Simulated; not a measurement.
# How fast states decay through Hf2N2O, part 2 of 2

Wanted: the complex bands of Hf2N2O across its gap.

PBE DFT, plane waves, PAW files (the session's first sound run).

So far, gap on path (eV): step 2 (the bulk crystal and its band edges) 1.19.

## 5. Band edges at another level

Against step 2, at the same geometry, the functional changes.

Total energies of two functionals don't compare.

This step: LDA DFT, plane waves, PAW files.

The edges again with LDA, at the same atoms.

Input file input.yaml:

```yaml
crystal:
  lattice:
    - [4.273118, 0.0, 0.0]
    - [0.0, 3.437084, 0.0]
    - [-1.528903, 0.0, 8.543279]
  atoms:
    - { symbol: Hf, position: [0.211813, 0.75, 0.893803] }
    - { symbol: Hf, position: [0.374712, 0.75, 0.32929] }
    - { symbol: Hf, position: [0.625288, 0.25, 0.67071] }
    - { symbol: Hf, position: [0.788187, 0.25, 0.106197] }
    - { symbol: "N", position: [0.171644, 0.25, 0.7511] }
    - { symbol: "N", position: [0.283972, 0.25, 0.097189] }
    - { symbol: "N", position: [0.716028, 0.75, 0.902811] }
    - { symbol: "N", position: [0.828356, 0.75, 0.2489] }
    - { symbol: O, position: [0.68774, 0.75, 0.560924] }
    - { symbol: O, position: [0.31226, 0.25, 0.439076] }
kpoints:
  mp_grid: { grid: [5, 7, 3] }
  band_path: { path: [VBM, CBM], npoints: 30 }
scf:
  occupations: { method: fixed }
hamiltonian:
  xc: lda
output:
  eigenvalues: true
```

Launch:

```sh
$ dft run input.yaml --threads 2 --pin off --max-ram 4096MiB --backend cpu --events-out ev --progress --plain --runs-dir out
```

Numbers of over 12 decimals in the logs are rounded to 6 here.

What it wrote:

```text
[...]
Crystal: 10 atoms, lattice volume = 125.476 Å³
Basis set: ecut = 420 eV, 2467 PW (Γ)
Bands: 82, of which v1, the nominal top of the filled ones, is band 68 counted from 1 (67 counted from 0)
Symmetry: 4 space group operations
[...]
k-points: 32 of 105
[...]
SCF iter   1: F=—  HF=-64530.704953 eV  |F-HF|=—  |Δ(HF+E_count)|=         —  Δρ=1.54e-2  dr2=4.15e-1  ethr=1.77e-3  ⟨swp⟩=4.1  Hψ=7288  notcnv=0  defer=344
[...]
SCF iter   9: F=-64530.608685 eV  HF=-64530.608686 eV  |F-HF|=8.91e-9  |Δ(HF+E_count)|=   2.72e-8  Δρ=4.87e-6  dr2=4.16e-8  ethr=7.35e-11  ⟨swp⟩=10.1  Hψ=10168  notcnv=0
SCF 1 converged in 9 iterations: F = -64530.608685 eV  dr2 = 4.16e-8
[...]
NSCF: frozen V_eff on 80 k-points
[...]
SCF converged after 9 iterations
Free energy (F): -64530.608685 eV
[...]
Internal energy: -64530.608685 eV  (E = F + TS)
E sigma→0 (E₀):  -64530.608685 eV
Fermi energy:    15.698791 eV
[...]
--- Band table (eV; the first three rows and the last of 32) ---
  k-point 0: bands = [... 64 lower, 14.5897, 15.2022, 15.3772, 15.6988, 17.7440, 18.1897, 18.8520, 18.9916, ... 10 higher]
  k-point 1: bands = [... 64 lower, 14.2233, 14.7373, 15.4084, 15.6943, 17.8373, 18.4820, 18.8529, 18.8646, ... 10 higher]
  k-point 2: bands = [... 64 lower, 14.5308, 14.6163, 15.3254, 15.3900, 17.8078, 18.1434, 18.5025, 19.3801, ... 10 higher]
  k-point 31: bands = [... 64 lower, 14.1554, 14.3525, 14.9145, 15.0872, 19.4886, 19.5401, 19.6502, 19.7159, ... 10 higher]
```

Elapsed: 2.3 min, on 2 threads of Arm Neoverse N1, shared host; peak memory 0.63 GiB.

Numbers from this step:

| Property | Result |
| --- | --- |
| free energy | -64530.6087 eV |
| Fermi energy | 15.70 eV |
| gap on the k-mesh | 1.120 eV |
| gap on path | 1.069 eV, by band count; negative where bands overlap |
| direct gap on path | 1.679 eV |

The electronic bands at the labelled points (eV, zero at the Fermi level (highest filled level under fixed occupations); v1 is the highest filled band, c1 the lowest empty one):

```tsv
point	v4	v3	v2	v1	c1	c2	c3	c4
VBM	-1.11	-0.50	-0.32	0.00	2.05	2.49	3.15	3.29
halfway	-1.43	-1.19	-0.46	-0.34	1.77	2.67	2.91	3.48
CBM	-1.04	-0.94	-0.92	-0.69	1.07	2.05	3.45	3.78
```

The searched edges give 1.07 eV, under the 1.12 eV of the mesh, which misses an edge.

Between step 2 and this run (LDA) the value for the gap on path moves from 1.19 eV to 1.07 eV.

## 6. Complex bands at another level

This step: LDA DFT, plane waves, PAW files; complex bands by layer matching along the plane's normal.

The complex bands at that level, over its own gap, at (0, 0) and (0.3802, 0).

Input file input.yaml:

```yaml
crystal:
  lattice:
    - [3.437084, 0.0, 0.0]
    - [0.0, 8.6790068819, 0.0]
    - [0.0, -0.7527569708, 4.2062922372]
  atoms:
    - { symbol: Hf, position: [0.75, 0.893803, 0.211813] }
    - { symbol: Hf, position: [0.75, 0.32929, 0.374712] }
    - { symbol: Hf, position: [0.25, 0.67071, 0.625288] }
    - { symbol: Hf, position: [0.25, 0.106197, 0.788187] }
    - { symbol: "N", position: [0.25, 0.7511, 0.171644] }
    - { symbol: "N", position: [0.25, 0.097189, 0.283972] }
    - { symbol: "N", position: [0.75, 0.902811, 0.716028] }
    - { symbol: "N", position: [0.75, 0.2489, 0.828356] }
    - { symbol: O, position: [0.75, 0.560924, 0.68774] }
    - { symbol: O, position: [0.25, 0.439076, 0.31226] }
kpoints:
  mp_grid: { grid: [7, 3, 5] }
scf:
  occupations: { method: fixed }
hamiltonian:
  xc: lda
output:
  eigenvalues: true
  transmission:
    leads: [[0, 0]]
    kpoints: [[0.0, 0.0], [0.3802, 0.0]]
    e_range: [-1.0, 2.07]
    de: 0.05
```

What it wrote:

```text
[...]
Crystal: 10 atoms, lattice volume = 125.476 Å³
Basis set: ecut = 420 eV, 2467 PW (Γ)
Bands: 82, of which v1, the nominal top of the filled ones, is band 68 counted from 1 (67 counted from 0)
Symmetry: 4 space group operations
[...]
k-points: 32 of 105
[...]
SCF iter   1: F=—  HF=-64530.705018 eV  |F-HF|=—  |Δ(HF+E_count)|=         —  Δρ=1.54e-2  dr2=4.15e-1  ethr=1.77e-3  ⟨swp⟩=3.9  Hψ=7276  notcnv=0  defer=338
[...]
SCF iter   9: F=-64530.608685 eV  HF=-64530.608686 eV  |F-HF|=2.07e-8  |Δ(HF+E_count)|=   2.06e-8  Δρ=5.05e-6  dr2=4.31e-8  ethr=7.35e-11  ⟨swp⟩=10.3  Hψ=10400  notcnv=0
SCF 1 converged in 9 iterations: F = -64530.608685 eV  dr2 = 4.31e-8
[...]
transmission: 6 of 12 steps passed
transmission: 12 of 12 steps passed
SCF converged after 9 iterations
Free energy (F): -64530.608685 eV
[...]
Internal energy: -64530.608685 eV  (E = F + TS)
E sigma→0 (E₀):  -64530.608685 eV
Fermi energy:    15.698782 eV
[...]
--- Band table (eV; the first three rows and the last of 32) ---
  k-point 0: bands = [... 64 lower, 14.5897, 15.2022, 15.3772, 15.6988, 17.7440, 18.1897, 18.8520, 18.9916, ... 10 higher]
  k-point 1: bands = [... 64 lower, 14.3277, 14.5730, 14.7882, 15.2185, 18.3446, 18.7717, 18.9470, 19.1429, ... 10 higher]
  k-point 2: bands = [... 64 lower, 13.9968, 14.1836, 14.6096, 14.9354, 18.3484, 18.5329, 19.6279, 19.7551, ... 10 higher]
  k-point 31: bands = [... 64 lower, 14.0257, 14.5008, 14.9000, 15.1713, 17.7496, 18.0823, 19.2593, 19.5525, ... 10 higher]
--- Transmission ---
  basis      : 263 plane waves across, 6 finite elements along
  points     : 2, as listed
[...]
crystal 0  : N4Hf4O2, at the sites [0, 0], period 4.2063 Å: whole cells are its period
[...]
channels       : 0.000000e0 a spin
[...]
slowest decay  : 0.1486 /Å at (0.0000, 0.0000)
```

Wall time 2.8 min (2 threads); peak memory 1.1 GiB.

This step gave:

- level to which the leads are filled: 0.5599 eV from the Fermi level
- decay constant at the filling level, zone centre: 0.1486 Å⁻¹
- decay constant at the filling level, slowest listed point: 0.1486 Å⁻¹

K parallel (0, 0); values up to 1.5 1/Å, a degenerate pair printed once or twice; energies at which all values exceed this have no row. Im kz of the slowest decaying states against energy, zero at the highest filled level on the SCF mesh:

```tsv
energy (eV)	decay 1 (Å⁻¹)	decay 2 (Å⁻¹)	decay 3 (Å⁻¹)	decay 4 (Å⁻¹)
-1.00	0.142	0.207	0.353	0.411
-0.85	0.0727	0.207	0.390	0.438
-0.70	0.185	0.426	0.458	0.550
-0.55	0.120	0.458	0.473	0.543
-0.40	0.114	0.482	0.485	0.536
-0.25	0.0814	0.197	0.494	0.500
-0.10	0.135	0.236	0.500	0.513
0.00	0.0109	0.156	0.253	0.504
0.05	0.0485	0.165	0.260	0.505
0.20	0.0936	0.184	0.277	0.508
0.35	0.121	0.197	0.288	0.504
0.50	0.143	0.204	0.295	0.496
0.70	0.165	0.208	0.301	0.478
0.85	0.179	0.208	0.303	0.464
1.00	0.191	0.204	0.302	0.451
1.15	0.197	0.201	0.301	0.438
1.30	0.186	0.210	0.297	0.424
1.45	0.172	0.218	0.292	0.408
1.60	0.154	0.225	0.285	0.392
1.75	0.129	0.231	0.276	0.373
1.90	0.0929	0.237	0.265	0.350
2.05	0.242	0.251	0.321	0.325
```

K parallel (0.3802, 0); values up to 1.5 1/Å, a degenerate pair printed once or twice; energies at which all values exceed this have no row. Im kz of the slowest decaying states against energy, zero at the highest filled level on the SCF mesh:

```tsv
energy (eV)	decay 1 (Å⁻¹)	decay 2 (Å⁻¹)	decay 3 (Å⁻¹)	decay 4 (Å⁻¹)
-1.00	0.0449	0.114	0.191	0.239
-0.90	0.0630	0.155	0.157	0.435
-0.75	0.0635	0.119	0.440	0.550
-0.65	0.0553	0.141	0.161	0.442
-0.50	0.101	0.112	0.165	0.221
-0.40	0.135	0.157	0.177	0.247
-0.25	0.162	0.191	0.204	0.276
-0.15	0.177	0.198	0.226	0.292
0.00	0.196	0.205	0.250	0.310
0.10	0.207	0.209	0.263	0.321
0.20	0.211	0.217	0.274	0.330
0.35	0.212	0.231	0.288	0.341
0.45	0.211	0.239	0.295	0.348
0.60	0.208	0.251	0.305	0.356
0.70	0.169	0.238	0.259	0.310
0.85	0.127	0.258	0.272	0.316
0.95	0.0933	0.266	0.284	0.319
1.05	0.0370	0.273	0.303	0.322
1.20	0.281	0.297	0.325	0.375
1.30	0.285	0.293	0.326	0.376
1.45	0.285	0.287	0.327	0.378
1.55	0.260	0.293	0.327	0.378
1.70	0.213	0.304	0.326	0.379
1.80	0.179	0.309	0.325	0.378
1.95	0.113	0.316	0.322	0.377
2.05	0.319	0.321	0.376	0.684
```

K parallel (0.3802, 0). The Re kz of states that move upwards by energy, zero at the highest filled level on the SCF mesh:

```tsv
energy (eV)	channel 1 (Å⁻¹)	channel 2 (Å⁻¹)	channel 3 (Å⁻¹)	channel 4 (Å⁻¹)	channel 5 (Å⁻¹)
-1.00	-0.169	-0.0987	0.253	-	-
-0.85	0.354	-	-	-	-
-0.70	-0.579	-0.0239	0.218	-	-
-0.55	-	-	-	-	-
-0.40	-	-	-	-	-
-0.25	-	-	-	-	-
-0.10	-	-	-	-	-
0.00	-	-	-	-	-
0.05	-	-	-	-	-
0.20	-	-	-	-	-
0.35	-	-	-	-	-
0.50	-	-	-	-	-
0.70	-	-	-	-	-
0.85	-	-	-	-	-
1.00	-	-	-	-	-
1.15	0.0779	-	-	-	-
1.30	0.133	-	-	-	-
1.45	0.172	-	-	-	-
1.60	0.206	-	-	-	-
1.75	0.236	-	-	-	-
1.90	0.264	-	-	-	-
2.05	0.0241	0.291	-	-	-
```

At the listed wavevectors the last open channel is at -0.05 eV and the next at +1.10 eV on the grid. At +0.55 eV, the grid energy nearest the filling level (the middle of the gap on the SCF mesh), the slowest state at the listed wavevectors decays with κ = 0.149 Å⁻¹, its amplitude falling by e over 6.7 Å; the first such run, plane (100), gave 0.155 Å⁻¹ over as many of its listed wavevectors.

## 7. A check of the settings

This step: PBE DFT, plane waves, PAW files; complex bands by layer matching along the plane's normal; changed: scf.mixing = {"algorithm": "anderson", "beta": 0.005, "ndim": 1}, scf.max_iter = 100.

This run repeats an earlier one, its twin (the complex run, plane (100)), with four settings changed (scf.mixing.algorithm, scf.mixing.beta, scf.mixing.ndim, scf.max_iter; files written aside). The setting was drawn as a possible misstep, on purpose. Where the input is shown as a difference, that is against the step before, not the twin.

Edit input.yaml of step 6 so:

```diff
@@ -20,4 +20,6 @@
   occupations: { method: fixed }
+  mixing: { algorithm: anderson, beta: 0.005, ndim: 1 }
+  max_iter: 100
 hamiltonian:
-  xc: lda
+  xc: pbe
 output:
@@ -26,4 +28,4 @@
     leads: [[0, 0]]
-    kpoints: [[0.0, 0.0], [0.3802, 0.0]]
-    e_range: [-1.0, 2.07]
+    kpoints: [[0.0, 0.0], [0.3802, 0.0], [0.5, 0.0]]
+    e_range: [-1.0, 2.19]
     de: 0.05
```

What it wrote:

```text
Engine: dft, aarch64-unknown-linux-gnu
Pseudopotentials: kind: paw
Pseudopotential: Hf, paw, valence charge 26, recommended cutoff 420 eV (normal), Hf.paw
Pseudopotential: N, paw, valence charge 5, recommended cutoff 420 eV (normal), N.paw
Pseudopotential: O, paw, valence charge 6, recommended cutoff 420 eV (normal), O.paw
Functional definition: PBE
  parameter kappa = 0.804
  parameter beta = 0.066725
  exchange = pbe_x(kappa = kappa, mu = beta*pi^2/3)
  correlation = pbe_c(beta = beta)
Crystal: 10 atoms, lattice volume = 125.476 Å³
Basis set: ecut = 420 eV, 2467 PW (Γ)
Bands: 82, of which v1, the nominal top of the filled ones, is band 68 counted from 1 (67 counted from 0)
Symmetry: 4 space group operations
Space group: P21/m (ITA 11), of the structure as read, at distance tolerance 5.0e-5 Å
k-points: 32 of 105
Non-local potential: Hf, projectors of the file, l = 0: 3, l = 1: 2, l = 2: 2, l = 3: 3
Non-local potential: N, projectors of the file, l = 0: 2, l = 1: 2, l = 2: 1
Non-local potential: O, projectors of the file, l = 0: 2, l = 1: 2, l = 2: 1
PAW form: soft (Blöchl's): semilocal exchange-correlation on the pseudo side does not see the compensation charge
PAW one-centre angular grid: Hf, 590 points (default); XC on 64 Gauss nodes
PAW one-centre angular grid: N, 110 points (default); XC on 64 Gauss nodes
PAW one-centre angular grid: O, 110 points (default); XC on 64 Gauss nodes
Initial density: superposition of atomic densities (neutral atoms: chi_scale 0, normalization atom), corrected by the library's trained network
Initial wavefunctions: pseudopotential atomic-orbital guess
Functional: x = pbe(κ = 0.804, μ = 0.219515), c = pbe(β = 0.066725)
SCF iter   1: F=—  HF=-65572.167491 eV  |F-HF|=—  |Δ(HF+E_count)|=         —  Δρ=5.40e-3  dr2=1.43e-1  ethr=1.77e-3  ⟨swp⟩=4.0  Hψ=7318  notcnv=0  defer=352
preconditioner: auto → Resta (q_TF=auto, 2.765 Å⁻¹)  ε∞=5.5  [insulator: Δε(μ)=1.131 eV  Ē_g=17.590 eV  n_scr=44 (ndim 1)  ℏωp=37.5 eV  f_vac=0.065  ε∞_Penn≈5.5]
SCF iter   2: F=—  HF=-65572.166620 eV  |F-HF|=—  |Δ(HF+E_count)|=   8.71e-4  Δρ=5.36e-3  dr2=1.41e-1  ethr=1.05e-4  ⟨swp⟩=1.5  Hψ=3092  notcnv=0  defer=355
SCF iter   3: F=—  HF=-65572.166193 eV  |F-HF|=—  |Δ(HF+E_count)|=   4.27e-4  Δρ=5.30e-3  dr2=1.39e-1  ethr=1.04e-4  ⟨swp⟩=1.0  Hψ=2400  notcnv=0  defer=257
SCF iter   4: F=—  HF=-65572.165833 eV  |F-HF|=—  |Δ(HF+E_count)|=   3.60e-4  Δρ=5.25e-3  dr2=1.37e-1  ethr=1.02e-4  ⟨swp⟩=1.0  Hψ=2400  notcnv=0  defer=225
SCF iter   5: F=—  HF=-65572.165484 eV  |F-HF|=—  |Δ(HF+E_count)|=   3.50e-4  Δρ=5.20e-3  dr2=1.35e-1  ethr=1.01e-4  ⟨swp⟩=1.0  Hψ=2400  notcnv=0  defer=224
SCF iter   6: F=—  HF=-65572.165144 eV  |F-HF|=—  |Δ(HF+E_count)|=   3.40e-4  Δρ=5.16e-3  dr2=1.33e-1  ethr=9.91e-5  ⟨swp⟩=1.0  Hψ=2400  notcnv=0  defer=224
SCF iter   7: F=—  HF=-65572.164808 eV  |F-HF|=—  |Δ(HF+E_count)|=   3.36e-4  Δρ=5.11e-3  dr2=1.31e-1  ethr=9.76e-5  ⟨swp⟩=1.0  Hψ=2400  notcnv=0  defer=224
SCF iter   8: F=—  HF=-65572.164476 eV  |F-HF|=—  |Δ(HF+E_count)|=   3.32e-4  Δρ=5.06e-3  dr2=1.29e-1  ethr=9.62e-5  ⟨swp⟩=1.0  Hψ=2400  notcnv=0  defer=224
SCF iter   9: F=—  HF=-65572.164150 eV  |F-HF|=—  |Δ(HF+E_count)|=   3.26e-4  Δρ=5.01e-3  dr2=1.27e-1  ethr=9.48e-5  ⟨swp⟩=1.0  Hψ=2400  notcnv=0  defer=224
[...]
SCF iter  94: F=—  HF=-65572.149368 eV  |F-HF|=—  |Δ(HF+E_count)|=   8.86e-5  Δρ=2.63e-3  dr2=4.09e-2  ethr=3.04e-5  ⟨swp⟩=1.0  Hψ=2400  notcnv=0  defer=224
SCF iter  95: F=—  HF=-65572.149280 eV  |F-HF|=—  |Δ(HF+E_count)|=   8.76e-5  Δρ=2.61e-3  dr2=4.04e-2  ethr=3.01e-5  ⟨swp⟩=1.0  Hψ=2400  notcnv=0  defer=224
SCF iter  96: F=—  HF=-65572.149193 eV  |F-HF|=—  |Δ(HF+E_count)|=   8.78e-5  Δρ=2.60e-3  dr2=3.99e-2  ethr=2.97e-5  ⟨swp⟩=1.0  Hψ=2400  notcnv=0  defer=224
SCF iter  97: F=—  HF=-65572.149107 eV  |F-HF|=—  |Δ(HF+E_count)|=   8.61e-5  Δρ=2.58e-3  dr2=3.94e-2  ethr=2.93e-5  ⟨swp⟩=1.0  Hψ=2400  notcnv=0  defer=224
SCF iter  98: F=—  HF=-65572.149051 eV  |F-HF|=—  |Δ(HF+E_count)|=   5.56e-5  Δρ=2.57e-3  dr2=3.89e-2  ethr=2.90e-5  ⟨swp⟩=7.7  Hψ=7573  notcnv=0
SCF iter  99: F=—  HF=-65572.148970 eV  |F-HF|=—  |Δ(HF+E_count)|=   8.09e-5  Δρ=2.55e-3  dr2=3.85e-2  ethr=2.86e-5  ⟨swp⟩=2.0  Hψ=6016  notcnv=0
SCF iter 100: F=—  HF=-65572.148890 eV  |F-HF|=—  |Δ(HF+E_count)|=   7.98e-5  Δρ=2.54e-3  dr2=3.80e-2  ethr=2.83e-5  ⟨swp⟩=2.0  Hψ=6016  notcnv=0
Error: did not converge after 100 iterations: dr2 = 3.80e-2 (threshold 1.00e-7), under the density mixer `anderson`; at k-index 16, counted from 0 in this SCF's own list of k-points, the highest band that the last eigensolve's fill by count filled, 15.679073 eV, and the lowest that it left empty, 17.482502 eV, lay 1.803e0 eV apart, the closest at any k-point: where those lie closer than the levels still move from one iteration to the next, and no symmetry of the run holds them equal, such a fill need not settle, and opposed starting moments at zero total moment, or else a narrow smearing, may settle it (`scf.occupations.method`, Limitations, in the input reference); [rest of the remark cut]
```

The job ended after 2.1 min (2 threads; peak memory 0.52 GiB).

Residual by cycle:

cycle, log10 residual and a bar from the least value:
```
        1       -0.8 ##############################
       10       -0.9 ###########################
       19       -1.0 ########################
       28       -1.0 #####################
       37       -1.1 ##################
       46       -1.1 ################
       55       -1.2 #############
       64       -1.2 ##########
       73       -1.3 ########
       82       -1.3 #####
       91       -1.4 ##
      100       -1.4
```

No converged result was reached; the numbers in the log don't describe the system.

After 100 cycles the residual stands at 0.038, against 0.071 at cycle 51 and a least value of 0.038. The cap of 100 cycles in the input ended the loop.

The program's message: “Error: did not converge after 100 iterations: dr2 = 3.80e-2 (threshold 1.00e-7), under the density mixer `anderson`; at k-index 16, counted from 0 in this SCF's own list of k-points, the highest band …”

The fault put into the input: mixing far too weak (scf.mixing).

## 8. A repeat with changed settings

This step: PBE DFT, plane waves, PAW files; complex bands by layer matching along the plane's normal; changed: output.transmission.e_range = [1, -1], scf.max_iter = 60.

This run repeats an earlier one, its twin (the complex run, plane (100)), with two settings changed (output.transmission.e_range, scf.max_iter; files written aside). The setting was drawn as a possible misstep, on purpose. Where the input is shown as a difference, that is against the step before, not the twin.

Edit input.yaml of step 7 so:

```diff
@@ -20,4 +20,3 @@
   occupations: { method: fixed }
-  mixing: { algorithm: anderson, beta: 0.005, ndim: 1 }
-  max_iter: 100
+  max_iter: 60
 hamiltonian:
@@ -29,3 +28,3 @@
     kpoints: [[0.0, 0.0], [0.3802, 0.0], [0.5, 0.0]]
-    e_range: [-1.0, 2.19]
+    e_range: [1, -1]
     de: 0.05
```

What it wrote:

```text
Error: invalid value for `output.transmission.e_range`: [1, -1] eV must be finite with min < max
```

Run time: 0.08 s. Hardware: 2 threads; peak memory 0.08 GiB.

The program refused the input before any cycle.

The program's message: “Error: invalid value for `output.transmission.e_range`: [1, -1] eV must be finite with min < max”

The change that led to it: output.transmission.e_range = [1, -1].

## 9. Results

```
band gap                                         : 1.19 eV
least decay constant at mid-gap, normal to (100) : 0.155 Å⁻¹
least decay constant on a mesh, normal to (100)  : 0.153 Å⁻¹
least decay constant, LDA                        : 0.149 Å⁻¹
```

In words: With PBE, the slowest decay at the wavevectors tried is κ = 0.155 Å⁻¹, normal to (100). Through such a film the transmission near mid-gap falls as exp(−2κd), a factor of ten every 7.4 Å. A free electron under a barrier of half the gap would need a mass of 0.15 mₑ to decay at this rate. With LDA the gap goes from 1.19 to 1.07 eV and the decay constant, over the first 2 listed wavevectors, from 0.155 to 0.149 Å⁻¹. A semilocal functional narrows gaps, so real decay constants are likely larger.

[Logs are printed without paths, hosts, clocks, repeated set-up lines and the standing remarks that a program may print on its own settings, such as how far it seeks lower states.]

[Hosts, paths, dates, database ids (printed as entryN), source tags and the programs' standing remarks are cut or masked in the printed files.]
